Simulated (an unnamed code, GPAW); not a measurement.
# Which magnetic ion is it?

The database entry behind the starting cell is an old determination (1930), so it need not match the best structure at ambient conditions.

A crystal has the composition MgM2O4, where M is a 3d element. A calculation (PBE+U, spin-orbit coupling in second variation, the unnamed code) gives:

- S: 5/2
- g, averaged over the cell's ions: 2.0123 (isotropic)
- moment in its sphere: 3.96 μB

Q: Name the magnetic ion and its oxidation state.

The crystal is MgFe2O4 (Magnesioferrite), space group Fd-3m. The spin sits on Fe, with 6 O at 2.09 Å round it. With the usual charges of the other elements M must be +3. The high-spin ion of that charge with S = 5/2 in this row is Fe³⁺ high-spin d⁵. Low-spin ions are left aside. The shift from the free-electron value is small, as for a half-filled shell without orbital momentum.

Cost of the run (unnamed code, SCF and magnetic anisotropy, PBE+U, spin-polarised, MgFe2O4, 14 atoms, k-mesh 3×3×3, cutoff 420 eV): 53 s of wall time on 4 threads of Arm Neoverse V2, shared host.

[Hosts, paths, dates, database ids (printed as entryN), source tags and the programs' standing remarks are cut or masked in the printed files.]
